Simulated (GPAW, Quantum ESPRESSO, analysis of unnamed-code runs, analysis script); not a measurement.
**Where H_i puts its levels in Li2O (Fm-3m) (GPAW)**

At which Fermi levels does H_i in Li2O (Fm-3m) change its charge? Model: a cell of 81 host atoms with 1 H put in.

Calculated with GPAW 26.7.0; GPAW plane-wave PAW DFT, PBEsol.

## 1. Set-up

The cell holds 82 atoms: 54 Li, 27 O and 1 H. Cell: a = 9.719 Å, b = 9.719 Å, c = 9.719 Å, α = 60.0°, β = 60.0°, γ = 60.0°. It derives from Li2O (space group Fm-3m). Nearest the centre at fractional (0.709, 0.369, 0.712): H82 at 0.00 Å, O72 at 0.98 Å, Li71 at 1.00 Å, Li34 at 1.86 Å, Li58 at 1.89 Å, Li40 at 1.94 Å, Li62 at 2.46 Å, O66 at 2.48 Å.

Structure file:

```xyz
82
Lattice="0.0000 6.8726 6.8726 6.8726 0.0000 6.8726 6.8726 6.8726 0.0000" Properties=species:S:1:pos:R:3 pbc="T T T"
Li    3.4363    3.4363    3.4363
Li    1.1454    1.1454    1.1454
O     0.0000    0.0000    0.0000
Li    5.7272    5.7272    3.4363
Li    3.4363    3.4363    1.1454
O     2.2909    2.2909    0.0000
Li    8.0180    8.0180    3.4363
Li    5.7272    5.7272    1.1454
O     4.5817    4.5817    0.0000
Li    5.7272    3.4363    5.7272
Li    3.4363    1.1454    3.4363
O     2.2909    0.0000    2.2909
Li    8.0180    5.7272    5.7272
Li    5.7272    3.4363    3.4363
O     4.5817    2.2909    2.2909
Li   10.3089    8.0180    5.7272
Li    8.0180    5.7272    3.4363
O     6.8726    4.5817    2.2909
Li    8.0180    3.4363    8.0180
Li    5.7272    1.1454    5.7272
O     4.5817    0.0000    4.5817
Li   10.3089    5.7272    8.0180
Li    8.0180    3.4363    5.7272
O     6.8726    2.2909    4.5817
Li   12.5997    8.0180    8.0180
Li   10.3089    5.7272    5.7272
O     9.1634    4.5817    4.5817
Li    3.4363    5.7272    5.7272
Li    1.1454    3.4363    3.4363
O     0.0000    2.2909    2.2909
Li    5.7272    8.0180    5.7272
Li    3.4363    5.7272    3.4363
O     2.2909    4.5817    2.2909
Li    8.0180   10.3089    5.7272
Li    5.7272    8.0180    3.4363
O     4.5817    6.8726    2.2909
Li    5.7272    5.7272    8.0180
Li    3.4363    3.4363    5.7272
O     2.2909    2.2909    4.5817
Li    8.0180    8.0180    8.0180
Li    5.7272    5.7272    5.7272
O     4.5817    4.5817    4.5817
Li   10.3089   10.3089    8.0180
Li    8.0180    8.0180    5.7272
O     6.8726    6.8726    4.5817
Li    8.0180    5.7272   10.3089
Li    5.7272    3.4363    8.0180
O     4.5817    2.2909    6.8726
Li   10.3089    8.0180   10.3089
Li    8.0180    5.7272    8.0180
O     6.8726    4.5817    6.8726
Li   12.5997   10.3089   10.3089
Li   10.3089    8.0180    8.0180
O     9.1634    6.8726    6.8726
Li    3.4363    8.0180    8.0180
Li    1.1454    5.7272    5.7272
O     0.0000    4.5817    4.5817
Li    5.7272   10.3089    8.0180
Li    3.4363    8.0180    5.7272
O     2.2909    6.8726    4.5817
Li    8.0180   12.5997    8.0180
Li    5.7272   10.3089    5.7272
O     4.5817    9.1634    4.5817
Li    5.7272    8.0180   10.3089
Li    3.4363    5.7272    8.0180
O     2.2909    4.5817    6.8726
Li    8.0180   10.3089   10.3089
Li    5.7272    8.0180    8.0180
O     4.5817    6.8726    6.8726
Li   10.3089   12.5997   10.3089
Li    8.0180   10.3089    8.0180
O     6.8726    9.1634    6.8726
Li    8.0180    8.0180   12.5997
Li    5.7272    5.7272   10.3089
O     4.5817    4.5817    9.1634
Li   10.3089   10.3089   12.5997
Li    8.0180    8.0180   10.3089
O     6.8726    6.8726    9.1634
Li   12.5997   12.5997   12.5997
Li   10.3089   10.3089   10.3089
O     9.1634    9.1634    9.1634
H     7.4332    9.7670    7.4117
```

The host's dielectric constants go in as inputs: 2.94 for the electrons alone, 7.43 with the ions, from a response run on this crystal (DFPT, PBEsol, ph.x of Quantum ESPRESSO) at that run's own cell.

The cell's shortest repeat is 9.7 Å.

## 2. GPAW: the charge states

Each charge needs its own total energy at its own relaxed structure. GPAW starts from the structures that Quantum ESPRESSO relaxed in the same cell. A uniform background keeps charged cells neutral.

Method: GPAW plane-wave PAW DFT, PBEsol. One state in full; the table below says how the others differ.

Input file run.py:

```python
import numpy as np
from ase.io import read, write
from ase.parallel import parprint, world
from gpaw import GPAW, PW
from gpaw import setup_paths
from ase.optimize import BFGS

setup_paths.insert(0, '.')
atoms = read('POSCAR')
calc = GPAW(mode=PW(550),
            xc='PBEsol',
            kpts=[[0.25, 0.25, 0.25]],
            charge=-1,
            occupations={'name': 'fermi-dirac', 'width': 0.001},
            nbands=117,
            convergence={'density': 1e-05, 'forces': 0.001},
            maxiter=150,
            symmetry='off',
            txt='gpaw.txt')
atoms.calc = calc
opt = BFGS(atoms, trajectory='relax.traj', logfile='-')
done = opt.run(fmax=0.025, steps=80)
parprint('Converged:', done)
energy = atoms.get_potential_energy()
forces = atoms.get_forces()
parprint(f'Energy: {energy:.6f} eV, largest force {np.linalg.norm(forces, axis=1).max():.4f} eV/A')
calc.write('gs.gpw')
write('final.xyz', atoms)
for s in range(calc.get_number_of_spins()):
    parprint('Levels (eV), spin', s, calc.get_eigenvalues(kpt=0, spin=s)[-16:].round(3))
field = calc.get_electrostatic_potential()
if world.rank == 0:
    np.save('potential.npy', field)
field = calc.get_pseudo_density()
if world.rank == 0:
    np.save('density.npy', field)
```

Input file POSCAR:

```
Li O  Li O  Li O  Li O  Li O  Li O  Li O  Li O  Li O  Li O  Li O  Li O  Li O  Li O  Li O  Li O  Li O  Li O  Li O  Li O  Li O  Li O  Li O  Li O  Li O  Li O  Li O  H 
 1.0000000000000000
     0.0000000000000000    6.8725859230957198    6.8725859230957198
     6.8725859230957198    0.0000000000000000    6.8725859230957198
     6.8725859230957198    6.8725859230957198    0.0000000000000000
 Li  O   Li  O   Li  O   Li  O   Li  O   Li  O   Li  O   Li  O   Li  O   Li  O   Li  O   Li  O   Li  O   Li  O   Li  O   Li  O   Li  O   Li  O   Li  O   Li  O   Li  O   Li  O   Li  O   Li  O   Li  O   Li  O   Li  O   H  
   2   1   2   1   2   1   2   1   2   1   2   1   2   1   2   1   2   1   2   1   2   1   2   1   2   1   2   1   2   1   2   1   2   1   2   1   2   1   2   1   2   1   2   1   2   1   2   1   2   1   2   1   2   1   1
Direct
  0.2489431859009054  0.2515872051118397  0.2489305838943137
  0.0824749989236306  0.0850875361174082  0.0825151962475892
[... 15 atom lines left out ...]
  0.0090039980917074  0.3454326333591772  0.6552991959003555
[... 15 atom lines left out ...]
  0.5927997912617036  0.2492403680824314  0.9104785136799382
[... 5 atom lines left out ...]
  0.5819894521349444  0.5856891717729240  0.5820193204917022
[... 3 atom lines left out ...]
  0.4156796960867414  0.4194219825978207  0.7480935835270900
[... 13 atom lines left out ...]
  0.9104560485254833  0.2490798543962772  0.5930234871101756
[... 3 atom lines left out ...]
  0.7524547724556232  0.0881272677018456  0.7526124437864108
[... 3 atom lines left out ...]
  0.6553524704926798  0.3453657447885338  0.0089533739228769
[... 1 atom line left out ...]
  0.7482251262526733  0.4193527603376012  0.4157855314820708
[... 2 atom lines left out ...]
  0.7530337360979062  0.4082376512243063  0.7530522591263498
  0.6555340172473161  0.3460438545764800  0.6555296748776215
[... 8 atom lines left out ...]
  0.6654426901193959  0.6691738874519755  0.6655178113909288
  0.8320103369636731  0.1692337893703440  0.8318867052055597
```

Command:

```sh
gpaw-setup -f PBEsol H Li O
OMP_NUM_THREADS=1 mpirun -n 8 gpaw python run.py > stdout
```

The program printed:

```text
[shortened: banners, details of potentials and solvers, and blank lines are left out]
Input parameters:
  mode=PW(ecut=550.0),
  charge=-1,
  convergence={'density': 1e-05, 'forces': 0.001},
  kpts=KPoints(kpts=array([[0.25, 0.25, 0.25]])),
  maxiter=150,
  nbands=117,
  occupations=Occupations(name='fermi-dirac', width=0.001),
  symmetry=Symmetry(point_group=False, time_reversal=False),
  xc=XC(name='PBEsol')
Atoms  # Å, Bohr magnetons
|    | symbol |         x |         y |         z |    initial magnetic moments |
|  0 |     Li |  3.439852 |  3.421680 |  3.439938 | ( 0.0000,  0.0000,  0.0000) |
[...]
Unit cell  # Å
| periodic |        x |        y |        z |  lengths |    angles |
|      yes | 0.000000 | 6.872586 | 6.872586 | 9.719304 | 60.000000 |
|      yes | 6.872586 | 0.000000 | 6.872586 | 9.719304 | 60.000000 |
|      yes | 6.872586 | 6.872586 | 0.000000 | 9.719304 | 60.000000 |
Number of symmetries: 1
|   | kind |            matrix            |
| 0 |  E   |  1, 0, 0,  0, 1, 0,  0, 0, 1 |
BZ-sampling:
  Number of BZ points: 1
  Number of IBZ points: 1
K-points  # in reciprocal-cell coordinates
|   |                                coordinates |     weight |
| 0 | (  0.25000000,   0.25000000,   0.25000000) | 1.00000000 |
Plane wave coefficients: 19032
Cutoff: 550.0 eV
Spin-components: 1 (collinear spins)
Bands:           117
Projectors:      408
Spin-degeneracy: 2
Datatype:        complex128
Density:
  Valence electrons: 217.0
  Components: 1
  Grid points: [54 54 54]
  Charge: -1.0  # |e|
Potential:
  Grid points: [54 54 54]
species:
  Li:
    valence: 1
[...]
|iter:   2| | -405.729529 | -1.15 | -0.76 |      |
|iter:   3| | -394.673665 | -0.94 | -0.82 |      |
|iter:   4| | -395.001695 | -1.80 | -1.22 |      |
[...]
|iter:   9| | -395.268288c| -6.48 | -4.02 |      |
|iter:  10| | -395.268288c| -7.37 | -4.45 |      |
|iter:  11| | -395.268288c| -7.57c| -5.04c|      |
|iter:  12| | -395.268288c| -8.23c| -5.53c|-3.73c|
Converged in 12 steps
[...]
Energy contributions relative to reference atoms: (reference = -65785.288848)
Energy contributions:
  Kinetic:         465.317387
  Coulomb:        -401.079315
  Zero:              3.266061
  External:          0.000000
  Xc:             -462.772421
  Entropy:          -0.000000
[...]
Free energy:    -395.268288
  Extrapolated:   -395.268288
[...]
Fermi level: 4.025
[...]
| band index |      eig [eV] | occ [0-2] |
|          0 |       -14.114 |     2.000 |
[...]
Gap: 3.744 eV
[...]
Forces  # eV/Ang
|        x |        y |        z |
| -0.00003 |  0.00016 | -0.00097 |  # Li   0
[...]
SCF iterations
|iter     | |      energy | eigst |  dens |force |
[...]
Converged in 8 steps
[...]
Energy contributions relative to reference atoms: (reference = -65785.288848)
Energy contributions:
  Kinetic:         465.239351
  Coulomb:        -401.019530
  Zero:              3.267454
  External:          0.000000
  Xc:             -462.756734
  Entropy:          -0.000000
[...]
Free energy:    -395.269459
  Extrapolated:   -395.269459
[...]
Fermi level: 4.025
[...]
| band index |      eig [eV] | occ [0-2] |
|          0 |       -14.116 |     2.000 |
[...]
Gap: 3.722 eV
[...]
Forces  # eV/Ang
|        x |        y |        z |
|  0.00195 | -0.00268 |  0.00311 |  # Li   0
[key lines of the parts left out:]
dipole moment: (-3.960939, 118.044753, -3.988807)  # |e|*Ang
```

Elapsed: 59 s, on 8 MPI ranks of Arm Neoverse V2, shared host; peak memory 3.1 GiB.

The runs, on 8 MPI ranks of Arm Neoverse V2, shared host:

| charge | moment held (μB) | k-points | occupations | outcome | force calls | largest force component (eV/Å) | time |
| --- | --- | --- | --- | --- | --- | --- | --- |
| −1 | no spin | one point at (¼, ¼, ¼) | 0.001 eV wide | converged | 3 | 0.014 | 59 s |
| +1 | no spin | one point at (¼, ¼, ¼) | 0.01 eV wide | converged | 1 | 0.024 | 27 s |
| 0 | 1 | one point at (¼, ¼, ¼) | 0.001 eV wide | converged | 1 | 0.020 | 56 s |

## 3. Corrections and levels

A charged cell interacts with its periodic copies and the background. The energy of a point charge, screened by the host's static dielectric constant, removes the leading part. The potential at far atoms (Gaussian weight of 0.7 Å), less the host's and less the model's, gives a shift, which enters times the charge.

The host is the defect-free supercell at the same k-points; band edges come from the unit cell, dense mesh. Chemical potentials: H (H2 molecule), Li (bcc) and O (O2 molecule), in the same program.

GPAW, by state, in eV:

| charge | moment (μB) | energy over the host, electrons at the valence top | point-charge term | shift at far sites | its spread | correction |
| --- | --- | --- | --- | --- | --- | --- |
| −1 | 0 | 0.703 | 0.323 | 0.082 | 0.047 | 0.241 |
| +1 | 0 | -2.267 | 0.323 | -0.054 | 0.035 | 0.269 |
| 0 | 1 | -1.171 | 0.000 | 0.020 | 0.007 | 0.000 |

Potentials at atomic sites for charge −1, some of the atoms:

```csv
atom,"distance from the model charge, at the starting site (Å)",potential less the host's (eV),point-charge model (eV)
Li71,0.981,0.175,1.336
Li62,2.396,0.177,0.199
O18,2.587,0.091,0.145
Li56,3.251,0.178,0.016
Li14,3.407,0.015,-0.004
Li77,3.450,-0.070,-0.009
Li29,4.045,0.015,-0.073
O45,4.091,-0.039,-0.062
Li50,4.142,-0.097,-0.080
Li7,4.385,-0.070,-0.086
Li49,4.453,-0.083,-0.085
Li41,4.704,-0.096,-0.098
Li70,4.960,-0.075,-0.104
Li2,5.183,0.005,-0.129
Li47,5.233,-0.097,-0.130
Li10,5.461,-0.101,-0.122
Li19,6.307,-0.094,-0.148
```

Levels between the charges obtained, the lowest state of each, in eV from the valence top:

```csv
level,corrected,uncorrected
(+1/0),0.826,1.096
(0/−1),2.115,1.874
```

Limit set by the element alone; other compounds of these elements are not counted. Chemical potentials from the elements' reference states: Li 0.00 eV, O -5.58 eV, H 0.00 eV. Formation energies (Li-rich), with the Fermi level at the valence top and at the conduction bottom (gap 4.87 eV):

```csv
charge,at valence top (eV),at conduction bottom (eV),correction included (eV)
+1,1.37,6.24,0.27
0,2.19,2.19,0.00
−1,4.31,-0.56,0.24
```

```
Fermi level (eV)  lowest formation energy (eV)
            0.00                          1.37
            0.44                          1.81
            0.88                          2.19
            1.33                          2.19
            1.77                          2.19
            2.21                          2.09
            2.66                          1.65
            3.10                          1.21
            3.54                          0.76
            3.99                          0.32
            4.43                         -0.12
            4.87                         -0.56
```

Limit set by the element alone; other compounds of these elements are not counted. Chemical potentials from the elements' reference states: O 0.00 eV, Li -2.79 eV, H 0.00 eV. Formation energy by charge state (O-rich; gap 4.87 eV):

| charge | at valence top (eV) | at conduction bottom (eV) | correction included (eV) |
| --- | --- | --- | --- |
| +1 | 1.37 | 6.24 | 0.27 |
| 0 | 2.19 | 2.19 | 0.00 |
| −1 | 4.31 | -0.56 | 0.24 |

| Fermi level (eV) | lowest formation energy (eV) |
| --- | --- |
| 0.00 | 1.37 |
| 0.44 | 1.81 |
| 0.88 | 2.19 |
| 1.33 | 2.19 |
| 1.77 | 2.19 |
| 2.21 | 2.09 |
| 2.66 | 1.65 |
| 3.10 | 1.21 |
| 3.54 | 0.76 |
| 3.99 | 0.32 |
| 4.43 | -0.12 |
| 4.87 | -0.56 |

## 4. Summary of results

| Quantity | Value |
| --- | --- |
| gap of the host | 4.87 eV |
| level (plus 1/0) | 0.83 eV above the valence top |
| level (0/minus 1) | 2.12 eV above the valence top |
| formation energy at charge plus 1, Fermi level at the valence top, the exchanged atoms from their elements | 1.37 eV |
| formation energy at charge 0, Fermi level at the valence top, the exchanged atoms from their elements | 2.19 eV |
| formation energy at charge minus 1, Fermi level at the valence top, the exchanged atoms from their elements | 4.31 eV |

What this shows: With GPAW, H_i has (+1/0) at 0.83 and (0/−1) at 2.12 eV above the valence top, in a gap of 4.87 eV (charges −1 to +1 were run). The largest correction, 0.269 eV at charge +1, is 0.323 eV from the point charge and -0.054 eV from the shift. The largest move off an ideal site is 1.9 Å at charge +1 and 1.9 Å at −1; each charge was relaxed from one start, so a lower structure may have been missed. The added atom ends up to 1.8 Å from its starting site, where the model charge stands; other sites weren't tried, so a charge may sit in a place that isn't its lowest. Under Li-rich conditions the lowest formation energy of the charges run is negative for Fermi levels from 4.31 to 4.87 eV. Under O-rich conditions the lowest formation energy of the charges run is negative for Fermi levels from 4.31 to 4.87 eV. The foreign element is taken from its own standard phase; compounds that it forms with the host's elements would lower its chemical potential, for oxides and fluorides by several eV, and raise these energies as much. The elemental reference is the H2 molecule, taken at 0 K, with no correction of the binding and no zero-point energy. What this leaves open: one k-point off the zone centre stands for the whole zone; PBEsol makes the gap too small and tends to spread out bound carriers.

[Logs are printed without paths, hosts, clocks, repeated set-up lines and the standing remarks that a program may print on its own settings, such as how far it seeks lower states.]

[Hosts, paths, dates, database ids (printed as entryN), source tags and the programs' standing remarks are cut or masked in the printed files.]

[Where a table of states has a column of steps, it counts the stored structures, which are thinned; the runs took as many ionic steps or more.]

[For some hosts the program warned that the k-mesh of the response run may be too coarse for force constants and the static dielectric constant; such warnings are not shown here.]

[This study's Quantum ESPRESSO runs used version 7.5.]
